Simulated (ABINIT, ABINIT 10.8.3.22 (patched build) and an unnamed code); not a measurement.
**Do two plane-wave codes agree on NaH (Fm-3m)?**

Aim: repeat a many-body step on NaH (Fm-3m) in a second program.

Calculated with ABINIT 10.8.3.22 (patched build) and the unnamed code; PBE and many-body steps on it, plane waves.

**1. Starting point**

Symmetry: Fm-3m, No. 225, cubic system. Conventional cell: a = 4.773 Å, b = 4.773 Å, c = 4.773 Å, α = 90.00°, β = 90.00°, γ = 90.00°. Na has 6 H at 2.39 Å nearest. Nearest to H lie 6 Na at 2.39 Å. Farther neighbours are not listed.

Coordinates:

```cif
data_structure
_symmetry_space_group_name_H-M 'Fm-3m'
_symmetry_Int_Tables_number 225
_cell_length_a 4.7728
_cell_length_b 4.7728
_cell_length_c 4.7728
_cell_angle_alpha 90.000
_cell_angle_beta 90.000
_cell_angle_gamma 90.000
_cell_volume 108.73
loop_
_atom_site_label
_atom_site_type_symbol
_atom_site_symmetry_multiplicity
_atom_site_Wyckoff_symbol
_atom_site_fract_x
_atom_site_fract_y
_atom_site_fract_z
_atom_site_occupancy
Na1 Na 4 a 0.00000 0.00000 0.00000 1
H1 H 4 b 0.50000 0.00000 0.00000 1
```

The cell and positions are those that the Materials Project relaxed with its own functionals (PBE, PBE+U or r2SCAN), kept fixed.

**2. Empty states on the mesh, 4×4×4 mesh, 94 bands**

This step: ABINIT 10.8.3.22 (patched build); DFT, PBE, plane waves, norm-conserving pseudopotentials.

The sums over transitions need many empty states on a uniform mesh; this step solves for them.

File run.abi:

```
acell 3*1.0 Angstrom
rprim 
  -0.000000000000 2.386421665200 2.386421665200
  2.386421665200 -0.000000000000 2.386421665200
  2.386421665200 2.386421665200 -0.000000000000
ntypat 2
znucl 11 1
natom 2
typat 1 2
xred 
  0.000000000000 0.000000000000 0.000000000000
  0.500000000000 0.500000000000 0.500000000000
pp_dirpath "pseudos"
pseudos "Na.upf, H.upf"
ecut 38
ngkpt 4 4 4
nshiftk 1
shiftk 0 0 0
kptopt 1
chksymbreak 0
iscf -2
irdden 1
istwfk *1
nband 94
nbdbuf 8
tolwfr 1e-09
nstep 60
prtvol 0
indata_prefix "in"
outdata_prefix "out"
tmpdata_prefix "tmp"
```

Started as:

```
$ abinit run.abi > log
```

Numbers of over 12 decimals in the logs are rounded to 6 here.

What it wrote:

```text
.Version 10.8.3.22 of ABINIT. v10.8.2 released Aug 2026.

 Symmetries : space group Fm -3 m (#225); Bravais cF (face-center cubic)
[... echo of the input left out ...]
== DATASET  1 ==================================================================
-   mpi_nproc: 1, omp_nthreads: -1 (-1 if OMP is not activated)

--- !DatasetInfo
iteration_state: {dtset: 1, }
dimensions: {natom: 2, nkpt: 8, mband: 94, nsppol: 1, nspinor: 1, nspden: 1, mpw: 2085, }
cutoff_energies: {ecut:  38.0, pawecutdg:  -1.0, }
[...]
4.21870    4.21870    4.24174    4.24174    4.24174    4.30994    4.34458    4.39814
   4.39814    4.39814    4.41819    4.41819    4.41819    4.45511    4.45511    4.45511
   4.47271    4.47271    4.47312    4.47312    4.47313    4.51260
 prteigrs : prtvol=0 or 1, do not print more k-points.

== END DATASET(S) ==============================================================
================================================================================

 -outvars: echo values of variables after computation  --------
            nband          94
             nkpt           8
          spgroup         225
 [... the other variables as echoed above ...]

 Calculation completed.
```

Wall time 22 s (1 MPI rank of Arm Neoverse V2, shared host); peak memory 0.08 GiB.

Numbers from this step:

| Item | Value |
| --- | --- |
| gap | 3.829 eV |
| k of the valence top | -0.25, 0.5, 0.25 |
| k of the conduction bottom | 0.5, 0, 0 |
| least direct gap | 4.708 eV |
| k points computed | 8 |
| lowest point of the top converged band, above the valence top | 110.5533 eV |

On this mesh the gap is 3.829 eV.

The density comes from a self-consistent run that is not shown.

**3. Screening, 4×4×4 mesh, 38 bands, screening to 141.5 eV**

The RPA dielectric matrix is built and inverted for each q.

This step: RPA screening on PBE, plane waves, norm-conserving pseudopotentials.

Edit run.abi of step 2 so:

```diff
@@ -20,10 +20,11 @@
 chksymbreak 0
-iscf -2
-irdden 1
 istwfk *1
-nband 94
-nbdbuf 8
-tolwfr 1e-09
-nstep 60
-prtvol 0
+occopt 1
+irdwfk 1
+optdriver 3
+nband 38
+ecuteps 5.2
+inclvkb 2
+awtr 1
+symchi 1
 indata_prefix "in"
```

Started as:

```
$ abinit run.abi > log
```

What it wrote:

```text
.Version 10.8.3.22 of ABINIT. v10.8.2 released Aug 2026.

 Symmetries : space group Fm -3 m (#225); Bravais cF (face-center cubic)
[... echo of the input left out ...]
== DATASET  1 ==================================================================
-   mpi_nproc: 1, omp_nthreads: -1 (-1 if OMP is not activated)

--- !DatasetInfo
iteration_state: {dtset: 1, }
dimensions: {natom: 2, nkpt: 8, mband: 38, nsppol: 1, nspinor: 1, nspden: 1, mpw: 2085, }
cutoff_energies: {ecut:  38.0, pawecutdg:  -1.0, }
electrons: {nelect:   1.00000000E+01, charge:   0.00000000E+00, occopt:   1.00000000E+00, tsmear:   1.00000000E-02, }

 SCREENING: Calculation of the susceptibility and dielectric matrices

 Based on a program developped by R.W. Godby, V. Olevano, G. Onida, and L. Reining.
 Incorporated in ABINIT by V. Olevano, G.-M. Rignanese, and M. Torrent.
.Using double precision arithmetic ; gwpc =  8

[... cell and pseudopotentials left out ...]
--------------------------------------------------------------------------------

 ==== K-mesh for the wavefunctions ====
 Number of points in the irreducible wedge :     8
[... list of points left out ...]
 Together with 48 symmetry operations and time-reversal symmetry
 yields    64 points in the full Brillouin Zone.

 ==== Q-mesh for the screening function ====
 Number of points in the irreducible wedge :     8
[... list of points left out ...]
 Together with 48 symmetry operations and time-reversal symmetry
 yields    64 points in the full Brillouin Zone.

 setmesh: FFT mesh size selected  =    24x   24x   24
          total number of points  =        13824

 vcoul_init : cutoff-mode = AUXILIARY_FUNCTION
 q-points for optical limit:   1
     1)      0.000010    0.000020    0.000030

- screening: taking advantage of time-reversal symmetry
- Maximum band index for partially occupied states nbvw = 5
- Remaining bands to be divided among processors   nbcw = 33
- Number of bands treated by each node ~33

 Number of electrons calculated from density =   10.0000; Expected =   10.0000
 average of density, n =  0.054517
 r_s =    1.6360
 omega_plasma =   22.5228 [eV]

 calculating chi0 at frequencies [eV] :
  1    0.000000E+00    0.000000E+00
  2    0.000000E+00    2.252276E+01

--------------------------------------------------------------------------------
  q-point number  1        q = ( 0.000000, 0.000000, 0.000000) [r.l.u.]
--------------------------------------------------------------------------------
[... chi0 elements left out ...]
 For q-point:  0.000010 0.000020 0.000030
  dielectric constant =   2.8837
  dielectric constant without local fields =   3.1909

  Average fulfillment of the sum rule on Im[epsilon] for q-point    1 :     41.17  [%]
[... wings left out ...]
  q-point number  2        q = ( 0.250000, 0.000000, 0.000000) [r.l.u.]
--------------------------------------------------------------------------------
[... chi0 elements left out ...]
  Average fulfillment of the sum rule on Im[epsilon] for q-point    2 :     53.72  [%]

 [... 6 further q-points ...]
```

The job ended after 5.7 s (1 MPI rank; peak memory 0.14 GiB).

Numbers from this step:

```
ε∞ with local fields, on this mesh, along the program's q direction : 2.884
the same without local fields                                       : 3.191
plasma frequency                                                    : 22.52 eV
plane waves in the screening matrix                                 : 113
```

Local fields lower ε∞ by 10 %. On a Γ-centred mesh this coarse the value itself is usually too large, while a short band sum pulls it down.

**4. ABINIT, norm-conserving, Godby-Needs plasmon pole**

The self-energy is evaluated for the states that the input lists, and the levels follow from it, in one-shot runs by the linearised quasiparticle equation.

This step: G0W0 on PBE, plane waves, norm-conserving pseudopotentials.

Edit run.abi of step 3 so:

```diff
@@ -23,8 +23,19 @@
 irdwfk 1
-optdriver 3
+optdriver 4
 nband 38
+gwcalctyp 0
+ecutsigx 38
+symsigma 1
+nkptgw 3
+kptgw 
+  -0.2500000000 0.5000000000 0.2500000000
+  0.5000000000 0.0000000000 0.0000000000
+  0.0000000000 0.0000000000 0.0000000000
+bdgw 
+  4 7
+  3 7
+  2 9
 ecuteps 5.2
-inclvkb 2
-awtr 1
-symchi 1
+irdscr 1
+ppmodel 1
 indata_prefix "in"
```

Started as:

```
$ abinit run.abi > log
```

What it wrote:

```text
.Version 10.8.3.22 of ABINIT. v10.8.2 released Aug 2026.

 Symmetries : space group Fm -3 m (#225); Bravais cF (face-center cubic)
[... echo of the input left out ...]
== DATASET  1 ==================================================================
-   mpi_nproc: 1, omp_nthreads: -1 (-1 if OMP is not activated)

--- !DatasetInfo
iteration_state: {dtset: 1, }
dimensions: {natom: 2, nkpt: 8, mband: 38, nsppol: 1, nspinor: 1, nspden: 1, mpw: 2085, }
cutoff_energies: {ecut:  38.0, pawecutdg:  -1.0, }
electrons: {nelect:   1.00000000E+01, charge:   0.00000000E+00, occopt:   1.00000000E+00, tsmear:   1.00000000E-02, }

 SIGMA: Calculation of the GW corrections

 Based on a program developped by R.W. Godby, V. Olevano, G. Onida, and L. Reining.
 Incorporated in ABINIT by V. Olevano, G.-M. Rignanese, and M. Torrent.
.Using double precision arithmetic ; gwpc =  8

[... cell and pseudopotentials left out ...]
--------------------------------------------------------------------------------

 ==== K-mesh for the wavefunctions ====
 Number of points in the irreducible wedge :     8
[... list of points left out ...]
 Together with 48 symmetry operations and time-reversal symmetry
 yields    64 points in the full Brillouin Zone.

 ==== Q-mesh for screening function ====
 Number of points in the irreducible wedge :     8
[... list of points left out ...]
 Together with 48 symmetry operations and time-reversal symmetry
 yields    64 points in the full Brillouin Zone.

 vcoul_init : cutoff-mode = AUXILIARY_FUNCTION
 q-points for optical limit:   1
     1)      0.000010    0.000020    0.000030
 setmesh: FFT mesh size selected  =    36x   36x   36
          total number of points  =        46656

 Number of electrons calculated from density =   10.0000; Expected =   10.0000
 average of density, n =  0.054517
 r_s =    1.6360
 omega_plasma =   22.5228 [eV]

 === KS Band Gaps ===
  >>>> For spin  1
   Minimum direct gap =   4.7080 [eV], located at k-point      :   0.5000  0.0000  0.0000
   Fundamental gap    =   3.8291 [eV], Top of valence bands at :  -0.2500  0.5000  0.2500
                                       Bottom of conduction at :   0.5000  0.0000  0.0000
 SIGMA fundamental parameters:
 PLASMON POLE MODEL  1
 number of plane-waves for SigmaX                 2085
 number of plane-waves for SigmaC and W            113
 number of plane-waves for wavefunctions          2085
 number of bands                                    38
 number of independent spin polarizations            1
 number of spinorial components                      1
 number of k-points in IBZ                           8
 number of q-points in IBZ                           8
 number of symmetry operations                      48
 number of k-points in BZ                           64
 number of q-points in BZ                           64
 number of frequencies for dSigma/dE                 9
 frequency step for dSigma/dE [eV]                0.25
 number of omega for Sigma on real axis              0
 max omega for Sigma on real axis  [eV]           0.00
 zcut for avoiding poles [eV]                     0.10

 EPSILON^-1 parameters (SCR file):
 dimension of the eps^-1 matrix on file            113
 dimension of the eps^-1 matrix used               113
 number of plane-waves for wavefunctions          2085
 number of bands                                    38
 number of q-points in IBZ                           8
 number of frequencies                               2
 number of real frequencies                          1
 number of imag frequencies                          1

 matrix elements of self-energy operator (all in [eV])

 Perturbative Calculation

--- !SelfEnergy_ee
iteration_state: {dtset: 1, }
kpoint     : [  -0.250,    0.500,    0.250, ]
spin       : 1
KS_gap     :    6.132
QP_gap     :    8.403
Delta_QP_KS:    2.271
data: !SigmaeeData |
     Band     E0 <VxcDFT>   SigX SigC(E0)      Z dSigC/dE  Sig(E)    E-E0       E
        4 -22.617 -29.035 -40.946   5.739   0.800  -0.250 -33.973  -4.938 -27.555
        5  -0.504 -10.693 -14.267   1.724   0.770  -0.299 -12.117  -1.424  -1.928
        6   5.628  -7.523  -3.223  -3.268   0.820  -0.219  -6.676   0.847   6.475
        7   5.628  -7.523  -3.223  -3.268   0.820  -0.219  -6.676   0.847   6.475

--- !SelfEnergy_ee
iteration_state: {dtset: 1, }
kpoint     : [   0.500,    0.000,    0.000, ]
spin       : 1
KS_gap     :    4.708
QP_gap     :    6.955
Delta_QP_KS:    2.247
data: !SigmaeeData |
     Band     E0 <VxcDFT>   SigX SigC(E0)      Z dSigC/dE  Sig(E)    E-E0       E
        3 -22.592 -29.105 -41.016   5.758   0.799  -0.252 -34.021  -4.917 -27.508
        4 -22.592 -29.105 -41.016   5.758   0.799  -0.252 -34.021  -4.917 -27.508
[...]
--- !SelfEnergy_ee
iteration_state: {dtset: 1, }
kpoint     : [   0.000,    0.000,    0.000, ]
spin       : 1
KS_gap     :   14.468
QP_gap     :   17.398
Delta_QP_KS:    2.931
data: !SigmaeeData |
     Band     E0 <VxcDFT>   SigX SigC(E0)      Z dSigC/dE  Sig(E)    E-E0       E
[...]
7  15.444  -6.474  -1.257  -4.427   0.889  -0.124  -5.771   0.702  16.147
        8  15.444  -6.474  -1.257  -4.427   0.889  -0.124  -5.771   0.702  16.147
        9  15.444  -6.474  -1.257  -4.427   0.889  -0.124  -5.771   0.702  16.147

== END DATASET(S) ==============================================================
================================================================================

 -outvars: echo values of variables after computation  --------
           etotal      0.0000000000E+00
            nband          38
             nkpt           8
          spgroup         225
 [... the other variables as echoed above ...]

 Calculation completed.
```

Wall time 5.8 s (1 MPI rank); peak memory 0.15 GiB.

This step gave:

```
G0W0 gap on the points computed              : 5.996 eV
starting gap on the mesh                     : 3.829 eV
k of the valence top                         : -0.25, 0.5, 0.25
k of the conduction bottom                   : 0.5, 0, 0
Z at the valence top                         : 0.77
Z at the conduction bottom                   : 0.83
least direct G0W0 gap on the computed points : 6.955 eV
```

The gap on the mesh goes from 3.83 eV to 6.00 eV, a correction of +2.17 eV.

**5. Screening, 4×4×4 mesh, 38 bands, screening to 141.5 eV**

This step: RPA screening on PBE, plane waves, norm-conserving pseudopotentials.

Edit run.abi of step 4 so:

```diff
@@ -23,19 +23,14 @@
 irdwfk 1
-optdriver 4
+optdriver 3
 nband 38
-gwcalctyp 0
-ecutsigx 38
-symsigma 1
-nkptgw 3
-kptgw 
-  -0.2500000000 0.5000000000 0.2500000000
-  0.5000000000 0.0000000000 0.0000000000
-  0.0000000000 0.0000000000 0.0000000000
-bdgw 
-  4 7
-  3 7
-  2 9
 ecuteps 5.2
-irdscr 1
-ppmodel 1
+inclvkb 2
+awtr 1
+symchi 1
+gwcalctyp 2
+nfreqre 16
+freqremax 40 eV
+nfreqim 8
+spmeth 1
+nomegasf 120
 indata_prefix "in"
```

Started as:

```
$ abinit run.abi > log
```

What it wrote:

```text
.Version 10.8.3.22 of ABINIT. v10.8.2 released Aug 2026.

 Symmetries : space group Fm -3 m (#225); Bravais cF (face-center cubic)
[... echo of the input left out ...]
== DATASET  1 ==================================================================
-   mpi_nproc: 1, omp_nthreads: -1 (-1 if OMP is not activated)

--- !DatasetInfo
iteration_state: {dtset: 1, }
dimensions: {natom: 2, nkpt: 8, mband: 38, nsppol: 1, nspinor: 1, nspden: 1, mpw: 2085, }
cutoff_energies: {ecut:  38.0, pawecutdg:  -1.0, }
electrons: {nelect:   1.00000000E+01, charge:   0.00000000E+00, occopt:   1.00000000E+00, tsmear:   1.00000000E-02, }

 SCREENING: Calculation of the susceptibility and dielectric matrices

 Based on a program developped by R.W. Godby, V. Olevano, G. Onida, and L. Reining.
 Incorporated in ABINIT by V. Olevano, G.-M. Rignanese, and M. Torrent.
.Using double precision arithmetic ; gwpc =  8

[... cell and pseudopotentials left out ...]
--------------------------------------------------------------------------------

 ==== K-mesh for the wavefunctions ====
 Number of points in the irreducible wedge :     8
[... list of points left out ...]
 Together with 48 symmetry operations and time-reversal symmetry
 yields    64 points in the full Brillouin Zone.

 ==== Q-mesh for the screening function ====
 Number of points in the irreducible wedge :     8
[... list of points left out ...]
 Together with 48 symmetry operations and time-reversal symmetry
 yields    64 points in the full Brillouin Zone.

 setmesh: FFT mesh size selected  =    24x   24x   24
          total number of points  =        13824

 vcoul_init : cutoff-mode = AUXILIARY_FUNCTION
 q-points for optical limit:   1
     1)      0.000010    0.000020    0.000030

- screening: taking advantage of time-reversal symmetry
- Maximum band index for partially occupied states nbvw = 5
- Remaining bands to be divided among processors   nbcw = 33
- Number of bands treated by each node ~33

 Number of electrons calculated from density =   10.0000; Expected =   10.0000
 average of density, n =  0.054517
 r_s =    1.6360
 omega_plasma =   22.5228 [eV]

 calculating chi0 at frequencies [eV] :
  1    0.000000E+00    0.000000E+00
  2    2.666667E+00    0.000000E+00
  3    5.333333E+00    0.000000E+00
[...]
23    0.000000E+00    5.736154E+01
 24    0.000000E+00    8.076567E+01

--------------------------------------------------------------------------------
  q-point number  1        q = ( 0.000000, 0.000000, 0.000000) [r.l.u.]
--------------------------------------------------------------------------------
[... chi0 elements left out ...]
  [... further frequencies ...]

 No. of calculated frequencies >  15, stop printing
 For q-point:  0.000010 0.000020 0.000030
  dielectric constant =   2.8956
  dielectric constant without local fields =   3.2062

  Average fulfillment of the sum rule on Im[epsilon] for q-point    1 :     41.17  [%]
[... wings left out ...]
  q-point number  2        q = ( 0.250000, 0.000000, 0.000000) [r.l.u.]
--------------------------------------------------------------------------------
[... chi0 elements left out ...]
  [... further frequencies ...]

 No. of calculated frequencies >  15, stop printing
  Average fulfillment of the sum rule on Im[epsilon] for q-point    2 :     53.72  [%]

 [... 6 further q-points ...]
```

Elapsed: 8.4 s, on 1 MPI rank; peak memory 0.16 GiB.

Numbers from this step:

| Property | Result |
| --- | --- |
| ε∞ with local fields, on this mesh, along the program's q direction | 2.896 |
| the same without local fields | 3.206 |
| plasma frequency | 22.52 eV |
| plane waves in the screening matrix | 113 |

(Continued in part 2 of 2.)

[Paths, hosts, dates, memory and timing lines, banners, echoed tables and standing remarks are left out of the program output.]

[Logs are printed without paths, hosts, clocks, repeated set-up lines and the standing remarks that a program may print on its own settings, such as how far it seeks lower states.]

[Runs of the session that timed out or met a known fault of the program may be left out.]

[Hosts, paths, dates, database ids (printed as entryN), source tags and the programs' standing remarks are cut or masked in the printed files.]

[G0W0 gaps are taken among the corrected bands and points alone; a level outside them can change the order at an edge.]

[Where the unnamed code stands beside ABINIT at settings called matched, ABINIT's density can come from a denser mesh and the files from another edition; pairs whose starting gaps differed by over 0.03 eV were left out, so agreement reads better than it is.]
